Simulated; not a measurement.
# Ni_Si (0) in a 108-atom cell of SiC (P6_3mc)

One charge state (0) of a substitutional impurity in SiC (P6_3mc), run in a cell of 108 host atoms with 1 Si taken out and 1 Ni put in.

Method: plane-wave PAW DFT, r2SCAN; relaxation and single points of a defect supercell.

## Step 1: Starting point

The cell holds 108 atoms: 53 Si, 54 C and 1 Ni. Cell: a = 9.236 Å, b = 9.236 Å, c = 15.108 Å, α = 90.0°, β = 90.0°, γ = 120.0°. It derives from SiC (space group P6_3mc). Nearest the centre at fractional (0.667, 0.667, 0.500): Ni101 at 0.00 Å, C71 at 1.89 Å, C107 at 1.89 Å, C59 at 1.89 Å, C104 at 1.89 Å, Si77 at 3.08 Å, Si53 at 3.08 Å, Si5 at 3.08 Å.

Screening for the image-charge correction: ε∞ = (7.09, 7.09, 7.35), ε0 = (10.43, 10.43, 10.95), computed on the host (DFPT, PBEsol, on the r2SCAN cell), and a cell off the functional's own equilibrium shifts the ionic part.

The cell's shortest repeat is 9.2 Å.

The run is spin-polarised, with the moment locked to 2 μB.

## Step 2: Relaxation, r2SCAN

Each atom starts 0.05 Å or so off its site in a random direction: a symmetric start keeps its symmetry, and would miss off-centre moves and Jahn–Teller distortions. Forces are taken at one point at (¼, ¼, ¼). The moment is locked at 2 μB to get this spin state; other moments, where tried, are runs of their own.

The input, q0_M2.relax/input.yaml:

```yaml
crystal:
  lattice:
    - [9.23599493, 0.0, 0.0]
    - [-4.61799746, 7.99860624, 0.0]
    - [0.0, 0.0, 15.1078644]
  atoms:
    - { symbol: Si, position: [0.11111111, 0.22222222, 0.8329854] }
    - { symbol: Si, position: [0.22222222, 0.11111111, 0.3329854] }
[... 2 atom lines left out ...]
    - { symbol: Si, position: [0.0, 0.0, 0.49972248] }
[... 2 atom lines left out ...]
    - { symbol: C, position: [0.0, 0.0, 0.37436694] }
[... 2 atom lines left out ...]
    - { symbol: C, position: [0.22222222, 0.11111111, 0.54152848] }
[... 2 atom lines left out ...]
    - { symbol: Si, position: [0.22222222, 0.44444444, 0.3329854] }
    - { symbol: Si, position: [0.22222222, 0.44444444, 0.66650102] }
[... 7 atom lines left out ...]
    - { symbol: C, position: [0.22222222, 0.44444444, 0.54152848] }
[... 5 atom lines left out ...]
    - { symbol: Si, position: [0.0, 0.66666667, 0.49972248] }
[... 2 atom lines left out ...]
    - { symbol: C, position: [0.0, 0.66666667, 0.37436694] }
    - { symbol: C, position: [0.11111111, 0.88888889, 0.70799668] }
[... 1 atom line left out ...]
    - { symbol: C, position: [0.22222222, 0.77777778, 0.54152848] }
[... 5 atom lines left out ...]
    - { symbol: Si, position: [0.33333333, 0.0, 0.49972248] }
[... 3 atom lines left out ...]
    - { symbol: C, position: [0.44444444, 0.22222222, 0.70799668] }
[... 1 atom line left out ...]
    - { symbol: C, position: [0.55555556, 0.11111111, 0.54152848] }
[... 2 atom lines left out ...]
    - { symbol: Si, position: [0.55555556, 0.44444444, 0.3329854] }
    - { symbol: Si, position: [0.55555556, 0.44444444, 0.66650102] }
[... 1 atom line left out ...]
    - { symbol: Si, position: [0.33333333, 0.33333333, 0.49972248] }
[... 2 atom lines left out ...]
    - { symbol: C, position: [0.33333333, 0.33333333, 0.37436694] }
    - { symbol: C, position: [0.44444444, 0.55555556, 0.70799668] }
    - { symbol: C, position: [0.55555556, 0.44444444, 0.20799668] }
    - { symbol: C, position: [0.55555556, 0.44444444, 0.54152848] }
[... 2 atom lines left out ...]
    - { symbol: Si, position: [0.55555556, 0.77777778, 0.3329854] }
    - { symbol: Si, position: [0.55555556, 0.77777778, 0.66650102] }
[... 1 atom line left out ...]
    - { symbol: Si, position: [0.33333333, 0.66666667, 0.49972248] }
[... 2 atom lines left out ...]
    - { symbol: C, position: [0.33333333, 0.66666667, 0.37436694] }
    - { symbol: C, position: [0.44444444, 0.88888889, 0.70799668] }
    - { symbol: C, position: [0.55555556, 0.77777778, 0.20799668] }
    - { symbol: C, position: [0.55555556, 0.77777778, 0.54152848] }
[... 2 atom lines left out ...]
    - { symbol: Si, position: [0.88888889, 0.11111111, 0.3329854] }
    - { symbol: Si, position: [0.88888889, 0.11111111, 0.66650102] }
[... 1 atom line left out ...]
    - { symbol: Si, position: [0.66666667, 0.0, 0.49972248] }
[... 2 atom lines left out ...]
    - { symbol: C, position: [0.66666667, 0.0, 0.37436694] }
[... 2 atom lines left out ...]
    - { symbol: C, position: [0.88888889, 0.11111111, 0.54152848] }
[... 2 atom lines left out ...]
    - { symbol: Si, position: [0.88888889, 0.44444444, 0.3329854] }
    - { symbol: Si, position: [0.88888889, 0.44444444, 0.66650102] }
[... 1 atom line left out ...]
    - { symbol: Si, position: [0.66666667, 0.33333333, 0.49972248] }
[... 2 atom lines left out ...]
    - { symbol: C, position: [0.66666667, 0.33333333, 0.37436694] }
    - { symbol: C, position: [0.77777778, 0.55555556, 0.70799668] }
[... 1 atom line left out ...]
    - { symbol: C, position: [0.88888889, 0.44444444, 0.54152848] }
[... 2 atom lines left out ...]
    - { symbol: Si, position: [0.88888889, 0.77777778, 0.3329854] }
    - { symbol: Si, position: [0.88888889, 0.77777778, 0.66650102] }
[... 1 atom line left out ...]
    - { symbol: Ni, position: [0.66666667, 0.66666667, 0.49972248] }
[... 2 atom lines left out ...]
    - { symbol: C, position: [0.66666667, 0.66666667, 0.37436694] }
    - { symbol: C, position: [0.77777778, 0.88888889, 0.70799668] }
    - { symbol: C, position: [0.88888889, 0.77777778, 0.20799668] }
    - { symbol: C, position: [0.88888889, 0.77777778, 0.54152848] }
    - { symbol: C, position: [0.77777778, 0.88888889, 0.04152848] }
  host:
    repeats: [3, 3, 1]
    atoms:
      - { symbol: Si, position: [0.33333333, 0.66666667, 0.8329854] }
      - { symbol: Si, position: [0.66666667, 0.33333333, 0.3329854] }
      # ... 10 more atoms of the perfect host
basis:
  ecutwfc: 500
  xc_grid: 2
hamiltonian:
  xc: r2scan
  pseudopotentials: { kind: paw, paw: { folder: soft_1 } }
kpoints:
  mp_grid: { grid: [1, 1, 1], shift: [0.25, 0.25, 0.25] }
magnetization:
  spin_polarized: true
  initial_magnetization: 2
  spin_locking: { lock_magnetization: hard }
scf:
  occupations: { method: fixed }
  max_iter: 100
output:
  forces: true
  charged_corrections:
    epsilon: [7.09, 7.09, 7.35]
    static_epsilon: [10.43, 10.43, 10.95]
    defect_position: [0.666667, 0.666667, 0.499722]
relax:
  f_tol: 0.02
  max_steps: 80
  random_displacement: { amplitude: 0.05, seed: 196 }
checkpoint:
  write: "../q0_M2.relax.run"
  compress: false
  write_wavefunctions: true
  write_every: 100000
```

The run is started by

```
$ dft run input.yaml --threads 4 --pin off --max-ram 15073MiB --backend cpu --events-out ev --progress --plain --runs-dir out
```

Numbers of over 12 decimals in the logs are rounded to 6 here.

The log of the run:

```text
[... repeated set-up lines and file paths are left out, and long positions are rounded to six places ...]
Warning: This run holds its total moment fixed (magnetization.spin_locking.lock_magnetization: hard) and mixes its density by anderson or broyden (scf.mixing.algorithm, typed or taken by auto). [...]
Engine: dft, x86_64-unknown-linux-gnu
Pseudopotentials: kind: paw
Pseudopotential: Si, paw, valence charge 4, recommended cutoff 500 eV (meta_gga), soft_1/Si.paw
Pseudopotential: C, paw, valence charge 4, recommended cutoff 500 eV (meta_gga), soft_1/C.paw
Pseudopotential: Ni, paw, valence charge 18, recommended cutoff 500 eV (meta_gga), soft_1/Ni.paw
Functional definition: r2SCAN
  parameter k0 = 0.174
  parameter k1 = 0.065
  parameter a1 = 4.9479
  exchange = r2scan_x(k0 = k0, k1 = k1, a1 = a1)
  correlation = r2scan_c
Crystal: 108 atoms, lattice volume = 1116.095 Å³
Basis set: ecut = 500 eV, 28399 PW (Γ), exchange–correlation on 144×144×240 points (8 copies of the dense FFT grid, shifted against one another)
Bands: 332, of which v1, the nominal top of the filled ones, is band 223 counted from 1 (222 counted from 0)
Symmetry: 1 space group operations
k-points: 1
Non-local potential: Si, projectors of the file, l = 0: 2, l = 1: 2, l = 2: 1
Non-local potential: C, projectors of the file, l = 0: 2, l = 1: 2, l = 2: 1
Non-local potential: Ni, projectors of the file, l = 0: 3, l = 1: 2, l = 2: 3, l = 3: 1
PAW form: soft (Blöchl's): semilocal exchange-correlation on the pseudo side does not see the compensation charge
PAW frozen core: Si, regenerated for the run's functional (the file was generated under x = pbe(κ = 0.804, μ = 0.219515), c = pbe(β = 0.066725))
PAW frozen core: C, regenerated for the run's functional (the file was generated under x = pbe(κ = 0.804, μ = 0.219515), c = pbe(β = 0.066725))
PAW frozen core: Ni, regenerated for the run's functional (the file was generated under x = pbe(κ = 0.804, μ = 0.219515), c = pbe(β = 0.066725))
PAW one-centre angular grid: Si, 302 points (default); XC on 160 Gauss nodes
PAW one-centre angular grid: C, 302 points (default); XC on 219 of its mesh's 2255 points in the sphere
PAW one-centre angular grid: Ni, 590 points (default); XC on 160 Gauss nodes
Initial density: superposition of atomic densities (chi_scale 0.1, normalization cell)
Starting moments: Σ|m| = 2 μB on 108 of 108 sites
Initial wavefunctions: pseudopotential atomic-orbital guess
Functional: x = r2scan, c = r2scan; τ floored in thin density (d = 2e-4 eV/Å³)
SCF iter   1: F=—  HF=-53405.265682 eV  |F-HF|=—  |Δ(HF+E_count)|=         —  Δρ=7.54e-2 (↑7.21e-2 ↓7.54e-2)  dr2=2.86e2  dr2_τ=7.45e0  dr2_m=2.31e0  M=2.000 μB ∫|m|=2.036 μB  β_m=1.20  ethr=3.10e-3  ⟨swp⟩=5.0  Hψ=2260  notcnv=0  defer=210
preconditioner: auto → Resta (q_TF=auto, 2.342 Å⁻¹)  ε∞=3.9  [insulator: Δε(μ)=0.127 eV  Ē_g=13.622 eV  n_scr=244 (ndim 8)  ℏωp=23.3 eV  f_vac=0.000  ε∞_Penn≈3.9]
spin=Collinear: Resta preconditioning applied to the charge; magnetization (m = ρ↑ − ρ↓) channel mixes plain (no charge-response kernel on spin).
SCF iter   2: F=—  HF=-53349.432947 eV  |F-HF|=—  |Δ(HF+E_count)|=    5.58e1  Δρ=4.60e-2 (↑4.20e-2 ↓4.60e-2)  dr2=9.69e1  dr2_τ=4.15e-1  dr2_m=6.73e-1  M=2.000 μB ∫|m|=2.087 μB  β_m=1.20  ethr=3.10e-3  ⟨swp⟩=3.0  Hψ=1141  notcnv=0  defer=212  κ⁻¹=1.0e0(r=1)
SCF iter   3: F=—  HF=-53335.458801 eV  |F-HF|=—  |Δ(HF+E_count)|=    1.40e1  Δρ=4.61e-2 (↑2.47e-2 ↓4.61e-2)  dr2=4.30e1  dr2_τ=7.90e-2  dr2_m=1.99e0  M=2.000 μB ∫|m|=2.192 μB  β_m=1.20  ethr=3.10e-3  ⟨swp⟩=4.0  Hψ=1051  notcnv=0  defer=212  κ⁻¹=8.0e-1(r=2)
SCF iter   4: F=—  HF=-53333.297141 eV  |F-HF|=—  |Δ(HF+E_count)|=    2.16e0  Δρ=1.53e-2 (↑1.53e-2 ↓1.37e-2)  dr2=6.18e0  dr2_τ=2.56e-2  dr2_m=3.37e-2  M=2.000 μB ∫|m|=2.162 μB  β_m=1.20  ethr=3.10e-3  ⟨swp⟩=3.0  Hψ=1143  notcnv=0  defer=205  κ⁻¹=3.9e-2(r=3)
SCF iter   5: F=—  HF=-53333.667901 eV  |F-HF|=—  |Δ(HF+E_count)|=   3.71e-1  Δρ=9.08e-3 (↑9.08e-3 ↓9.07e-3)  dr2=2.09e0  dr2_τ=1.16e-2  dr2_m=8.88e-4  M=2.000 μB ∫|m|=2.161 μB  β_m=1.20  ethr=1.39e-3  ⟨swp⟩=2.5  Hψ=689  notcnv=0  defer=212  κ⁻¹=4.5e-3(r=4)
SCF iter   6: F=—  HF=-53334.055869 eV  |F-HF|=—  |Δ(HF+E_count)|=   3.88e-1  Δρ=2.21e-3 (↑2.21e-3 ↓2.21e-3)  dr2=1.45e-1  dr2_τ=1.19e-3  dr2_m=8.43e-4  M=2.000 μB ∫|m|=2.169 μB  β_m=1.20  ethr=4.68e-4  ⟨swp⟩=2.5  Hψ=632  notcnv=0  defer=212  κ⁻¹=1.0e-3(r=5)
SCF iter   7: F=—  HF=-53334.109885 eV  |F-HF|=—  |Δ(HF+E_count)|=   5.40e-2  Δρ=8.48e-4 (↑7.48e-4 ↓8.48e-4)  dr2=1.74e-2  dr2_τ=1.32e-4  dr2_m=1.57e-4  M=2.000 μB ∫|m|=2.164 μB  β_m=1.20  ethr=3.26e-5  ⟨swp⟩=2.0  Hψ=910  notcnv=0  defer=214  κ⁻¹=4.6e-5(r=6)
SCF iter   8: F=—  HF=-53334.117646 eV  |F-HF|=—  |Δ(HF+E_count)|=   7.76e-3  Δρ=7.13e-4 (↑4.36e-4 ↓7.13e-4)  dr2=7.99e-3  dr2_τ=4.99e-5  dr2_m=7.31e-4  M=2.000 μB ∫|m|=2.169 μB  β_m=1.20  ethr=3.90e-6  ⟨swp⟩=3.0  Hψ=911  notcnv=0  defer=214  κ⁻¹=1.3e-5(r=7)
SCF iter   9: F=—  HF=-53334.119559 eV  |F-HF|=—  |Δ(HF+E_count)|=   1.91e-3  Δρ=2.12e-4 (↑1.83e-4 ↓2.12e-4)  dr2=1.05e-3  dr2_τ=8.74e-6  dr2_m=2.04e-5  M=2.000 μB ∫|m|=2.171 μB  β_m=1.20  ethr=1.79e-6  ⟨swp⟩=2.0  Hψ=1113  notcnv=0  defer=214  κ⁻¹=4.0e-6(r=8)
SCF iter  10: F=—  HF=-53334.120842 eV  |F-HF|=—  |Δ(HF+E_count)|=   1.28e-3  Δρ=9.86e-5 (↑9.86e-5 ↓5.10e-5)  dr2=1.64e-4  dr2_τ=1.13e-6  dr2_m=1.43e-5  M=2.000 μB ∫|m|=2.172 μB  β_m=1.20  ethr=2.36e-7  ⟨swp⟩=2.0  Hψ=909  notcnv=0  defer=214  κ⁻¹=7.1e-7(r=8)
SCF iter  11: F=—  HF=-53334.121029 eV  |F-HF|=—  |Δ(HF+E_count)|=   1.87e-4  Δρ=4.93e-5 (↑4.93e-5 ↓2.72e-5)  dr2=4.07e-5  dr2_τ=2.32e-7  dr2_m=5.61e-6  M=2.000 μB ∫|m|=2.174 μB  β_m=1.20  ethr=3.68e-8  ⟨swp⟩=2.0  Hψ=908  notcnv=0  defer=214  κ⁻¹=2.8e-7(r=8)
SCF iter  12: F=—  HF=-53334.121110 eV  |F-HF|=—  |Δ(HF+E_count)|=   8.04e-5  Δρ=2.86e-5 (↑2.86e-5 ↓2.05e-5)  dr2=1.09e-5  dr2_τ=1.13e-7  dr2_m=1.94e-6  M=2.000 μB ∫|m|=2.175 μB  β_m=1.20  ethr=9.12e-9  ⟨swp⟩=2.0  Hψ=908  notcnv=0  defer=214  κ⁻¹=2.1e-6(r=8)
SCF iter  13: F=—  HF=-53334.121144 eV  |F-HF|=—  |Δ(HF+E_count)|=   3.50e-5  Δρ=1.73e-5 (↑1.73e-5 ↓1.61e-5)  dr2=3.32e-6  dr2_τ=4.51e-8  dr2_m=1.65e-6  M=2.000 μB ∫|m|=2.175 μB  β_m=1.20  ethr=2.24e-9  ⟨swp⟩=4.0  Hψ=1693  notcnv=0  κ⁻¹=1.3e-6(r=8)
SCF iter  14: F=—  HF=-53334.121162 eV  |F-HF|=—  |Δ(HF+E_count)|=   1.73e-5  Δρ=1.01e-5 (↑1.01e-5 ↓9.44e-6)  dr2=9.65e-7  dr2_τ=1.09e-8  dr2_m=6.29e-7  M=2.000 μB ∫|m|=2.175 μB  β_m=1.20  ethr=7.44e-10  ⟨swp⟩=3.5  Hψ=1670  notcnv=0  κ⁻¹=4.4e-6(r=8)
[...]
[... the SCF cycles and remarks between the steps are left out from here to the last step ...]
relax step   2: F+E_penalty+E_count = -53336.84603352 eV  Δ(F+E_penalty+E_count) = -2.725e0 eV  max|allowed force component| = 1.342e0 eV/Å  Δτ_max = 0.0753 Å  (8 SCF iters, dr2 threshold 1.00e-4 eV, accepted)
relax step   3: F+E_penalty+E_count = -53337.80644305 eV  Δ(F+E_penalty+E_count) = -9.604e-1 eV  max|allowed force component| = 4.674e-1 eV/Å  Δτ_max = 0.0752 Å  (9 SCF iters, dr2 threshold 1.00e-4 eV, accepted)
relax step   4: F+E_penalty+E_count = -53337.80321533 eV  Δ(F+E_penalty+E_count) = +3.228e-3 eV  max|allowed force component| = 4.978e-1 eV/Å  Δτ_max = 0.0703 Å  (8 SCF iters, dr2 threshold 2.65e-5 eV, rejected (line search))
relax step   5: F+E_penalty+E_count = -53337.84136159 eV  Δ(F+E_penalty+E_count) = -3.492e-2 eV  max|allowed force component| = 8.852e-2 eV/Å  Δτ_max = 0.0342 Å  (11 SCF iters, accepted)
relax step   6: F+E_penalty+E_count = -53337.84181125 eV  Δ(F+E_penalty+E_count) = -4.497e-4 eV  max|allowed force component| = 1.522e-2 eV/Å  Δτ_max = 0.0052 Å  (7 SCF iters, dr2 threshold 4.90e-7 eV, accepted)
iter 1 solved again at ethr=6.93e-11 eV; its pass at ethr=3.10e-3 eV (dr2=3.09e-7 eV) is discarded
SCF iter   1: F=—  HF=-53337.841811 eV  |F-HF|=—  |Δ(HF+E_count)|=         —  Δρ=3.78e-6 (↑3.63e-6 ↓3.78e-6)  dr2=3.09e-7  dr2_τ=3.05e-9  dr2_m=7.45e-9  M=2.000 μB ∫|m|=2.168 μB  β_m=1.20  ethr=6.93e-11  ⟨swp⟩=1.0  Hψ=1494  notcnv=0  defer=205
SCF iter   2: F=—  HF=-53337.841811 eV  |F-HF|=—  |Δ(HF+E_count)|=   1.12e-7  Δρ=2.97e-6 (↑2.54e-6 ↓2.97e-6)  dr2=1.69e-7  dr2_τ=1.42e-9  dr2_m=4.15e-9  M=2.000 μB ∫|m|=2.168 μB  β_m=1.20  ethr=6.93e-11  ⟨swp⟩=2.0  Hψ=678  notcnv=0  defer=205  κ⁻¹=1.0e0(r=1)
SCF iter   3: F=—  HF=-53337.841811 eV  |F-HF|=—  |Δ(HF+E_count)|=   7.17e-8  Δρ=2.39e-6 (↑1.90e-6 ↓2.39e-6)  dr2=1.07e-7  dr2_τ=6.75e-10  dr2_m=2.25e-9  M=2.000 μB ∫|m|=2.168 μB  β_m=1.20  ethr=2.24e-11  ⟨swp⟩=3.5  Hψ=1566  notcnv=0  κ⁻¹=3.1e-1(r=2)
SCF iter   4: F=-53337.841811 eV  HF=-53337.841811 eV  |F-HF|=1.99e-8  |Δ(HF+E_count)|=   6.30e-8  Δρ=9.48e-7 (↑9.48e-7 ↓9.41e-7)  dr2=1.84e-8  dr2_τ=2.38e-10  dr2_m=1.19e-9  M=2.000 μB ∫|m|=2.168 μB  ethr=2.24e-11  ⟨swp⟩=3.0  Hψ=1564  notcnv=0
SCF 7 converged in 4 iterations: F = -53337.841811 eV  dr2 = 1.84e-8
relax step   7: F+E_penalty+E_count = -53337.84181136 eV  Δ(F+E_penalty+E_count) = -1.104e-7 eV  max|allowed force component| = 1.548e-2 eV/Å  Δτ_max = 0.0000 Å  (4 SCF iters, accepted)
NSCF: frozen V_eff on 1 k-points
the band table was solved once a step of the walk had ended and its energy, with any forces and stress, was formed, with the checks that follow a solve (3452 applications of the Hamiltonian). They found nothing against the state; [...]
iter 1 solved again at ethr=4.12e-12 eV; its pass at ethr=3.10e-3 eV (dr2=1.84e-8 eV) is discarded
SCF iter   1: F=—  HF=-53337.841811 eV  |F-HF|=—  |Δ(HF+E_count)|=         —  Δρ=9.49e-7 (↑9.49e-7 ↓9.40e-7)  dr2=1.84e-8  dr2_τ=2.38e-10  dr2_m=1.19e-9  M=2.000 μB ∫|m|=2.168 μB  β_m=1.20  ethr=4.12e-12  ⟨swp⟩=2.0  Hψ=1846  notcnv=0
SCF iter   2: F=-53337.841811 eV  HF=-53337.841811 eV  |F-HF|=1.42e-8  |Δ(HF+E_count)|=   1.13e-8  Δρ=7.43e-7 (↑7.43e-7 ↓6.95e-7)  dr2=1.08e-8  dr2_τ=1.03e-10  dr2_m=3.30e-10  M=2.000 μB ∫|m|=2.168 μB  ethr=4.12e-12  ⟨swp⟩=3.0  Hψ=1449  notcnv=0
SCF 8 converged in 2 iterations: F = -53337.841811 eV  dr2 = 1.08e-8
NSCF: frozen V_eff on 1 k-points
the band table was solved once a step of the walk had ended and its energy, with any forces and stress, was formed, with the checks that follow a solve (2141 applications of the Hamiltonian). They found nothing against the state; [...]
SCF converged after 2 iterations
Stability not checked: this state was not tested for a lower state beside it, because the mixer in use, unlike msr1, does not test its closes by its own steps (another_mixer; see scf.mixing.algorithm and scf.lower_state_search)
Magnetization: 2.0000 μB (224.0000 up, 222.0000 down)
Absolute magnetization: 2.1700 μB (∫|ρ↑−ρ↓|, with the PAW one-centre terms)
Spin contamination: 0.0389 ħ² per cell (⟨S²⟩ above its minimum at these occupations)
Per-site moments (μB) at R_I (Å): [(2.129277008148961e-5, 0.776175), (-0.000354008, 0.776507), (-0.000338567, 0.776801), [... 105 left out ...]
Free energy (F): -53337.841811 eV
Harris-Foulkes:  -53337.841811 eV  (|F-HF|=1.42e-8)
Internal energy: -53337.841811 eV  (E = F + TS)
E sigma→0 (E₀):  -53337.841811 eV
Fermi energy:    9.814969 (↑ 9.814969, ↓ 9.106912) eV
--- Per-component energies (eV) ---
  E_band       = 898.750420
  E_kinetic    = 7496.944832
  E_local      = -10742.016512  (includes V_loc(G=0)·N_el)
  E_nonlocal   = 2245.380334
  E_hartree    = 4593.212289
  E_xc         = -5531.163768
  E_vxc        = -6467.432648  (∫ρ·V_xc dr)
  E_paw        = -34621.397537  (= ΣΔE_a)
  E_vpaw       = -1125.060726  (= ΣTr[D̂ρ^β])
  E_aug_tail   = 0.001286  (compensation charges beyond the density's cutoff)
  E_vtau       = 304.508106  (kinetic-family band-sum trace: ∫τ·v_τ [+ j·A + Jᵃ·Aᵃ] dr)
  E_ewald      = -16773.113923
  E_core_change = -5.688811  (= ΣΔE_core)
  E_smearing   = -0.000000  (= −TS)
  E_closure    = 0.000000  (closes the sum)
  Σ components = -53337.841811   (vs F -53337.841811, Δ=0.00e0)
--- Forces (eV/Å), atoms counted from 1 ---
  atom   1  Si     0.00066061    -0.00030469    -0.00106267
  atom   2  Si    -0.00115040     0.00009088    -0.00263859
  [... 2 atoms left out ...]
  atom   5  Si     0.00334182    -0.00177165    -0.00268675
  [... 47 atoms left out ...]
  atom  53  Si     0.00130270     0.00018296    -0.00258343
  [... 5 atoms left out ...]
  atom  59  C     -0.00600075     0.00548017     0.00084954
  [... 5 atoms left out ...]
  atom  65  Si    -0.00204188     0.00003526    -0.00309347
  [... 5 atoms left out ...]
  atom  71  C      0.00327873    -0.00500292    -0.00326380
  [... 5 atoms left out ...]
  atom  77  Si     0.00166686     0.00184881    -0.00487911
  [... 11 atoms left out ...]
  atom  89  Si     0.00446490     0.00205219    -0.00520362
  [... 11 atoms left out ...]
  atom 101  Ni     0.00427260    -0.00410915     0.01467005
  [... 2 atoms left out ...]
  atom 104  C      0.00070925     0.00492058    -0.01339047
  [... 2 atoms left out ...]
  atom 107  C     -0.00439398     0.00005945    -0.00813370
  [... 1 atom left out ...]
  max |Σ_I F_I| component: 8.89e-2 eV/Å
--- Band table (eV) ---
  k-point 0 ↑: bands = ["-98.7728", "-57.6975", "-57.6298", "-57.5704", [... 324 left out ...] "18.1747", "18.2070", "18.2175", "18.2395"]
  k-point 0 ↓: bands = ["-97.0612", "-56.1572", "-56.0456", "-55.7043", [... 324 left out ...] "18.1836", "18.2198", "18.2286", "18.2551"]
--- Relaxed structure (7 steps of the walk, 6 accepted, 0 SCFs on fresh bases) ---
  F+E_penalty+E_count = -53337.84181136 eV   max|allowed force component| = 1.548e-2 eV/Å
  atoms:
    - { symbol: Si, position: [0.110600, 0.221450, 0.833169] }
    - { symbol: Si, position: [0.221317, 0.110714, 0.332763] }
    [... 2 atoms left out ...]
    - { symbol: Si, position: [-0.000153, 0.001297, 0.499448] }
    [... 47 atoms left out ...]
    - { symbol: Si, position: [0.330666, 0.332175, 0.499477] }
    [... 5 atoms left out ...]
    - { symbol: C, position: [0.547187, 0.437435, 0.542557] }
    [... 5 atoms left out ...]
    - { symbol: Si, position: [0.331530, 0.664216, 0.499816] }
    [... 5 atoms left out ...]
    - { symbol: C, position: [0.551657, 0.780230, 0.545556] }
    [... 5 atoms left out ...]
    - { symbol: Si, position: [0.667791, 0.000395, 0.499808] }
    [... 11 atoms left out ...]
    - { symbol: Si, position: [0.665501, 0.335070, 0.498879] }
    [... 11 atoms left out ...]
    - { symbol: Ni, position: [0.664848, 0.667140, 0.499522] }
    [... 2 atoms left out ...]
    - { symbol: C, position: [0.667645, 0.664376, 0.370471] }
    [... 2 atoms left out ...]
    - { symbol: C, position: [0.894562, 0.784840, 0.542512] }
    [... 1 atom left out ...]
```

The job ended after 5.9 min (4 threads of Intel Xeon 6975P-C (Granite Rapids), shared host; peak memory 5.5 GiB; 23 min of CPU time).

(Continued in part 2 of 2.)

[Logs are printed without paths, hosts, clocks, repeated set-up lines and the standing remarks that a program may print on its own settings, such as how far it seeks lower states.]

[Hosts, paths, dates, database ids (printed as entryN), source tags and the programs' standing remarks are cut or masked in the printed files.]

[A defect's name tells the site on which it was built; relaxed atoms can leave that site.]

[For some hosts the program warned that the k-mesh of the response run may be too coarse for force constants and the static dielectric constant; such warnings are not shown here.]
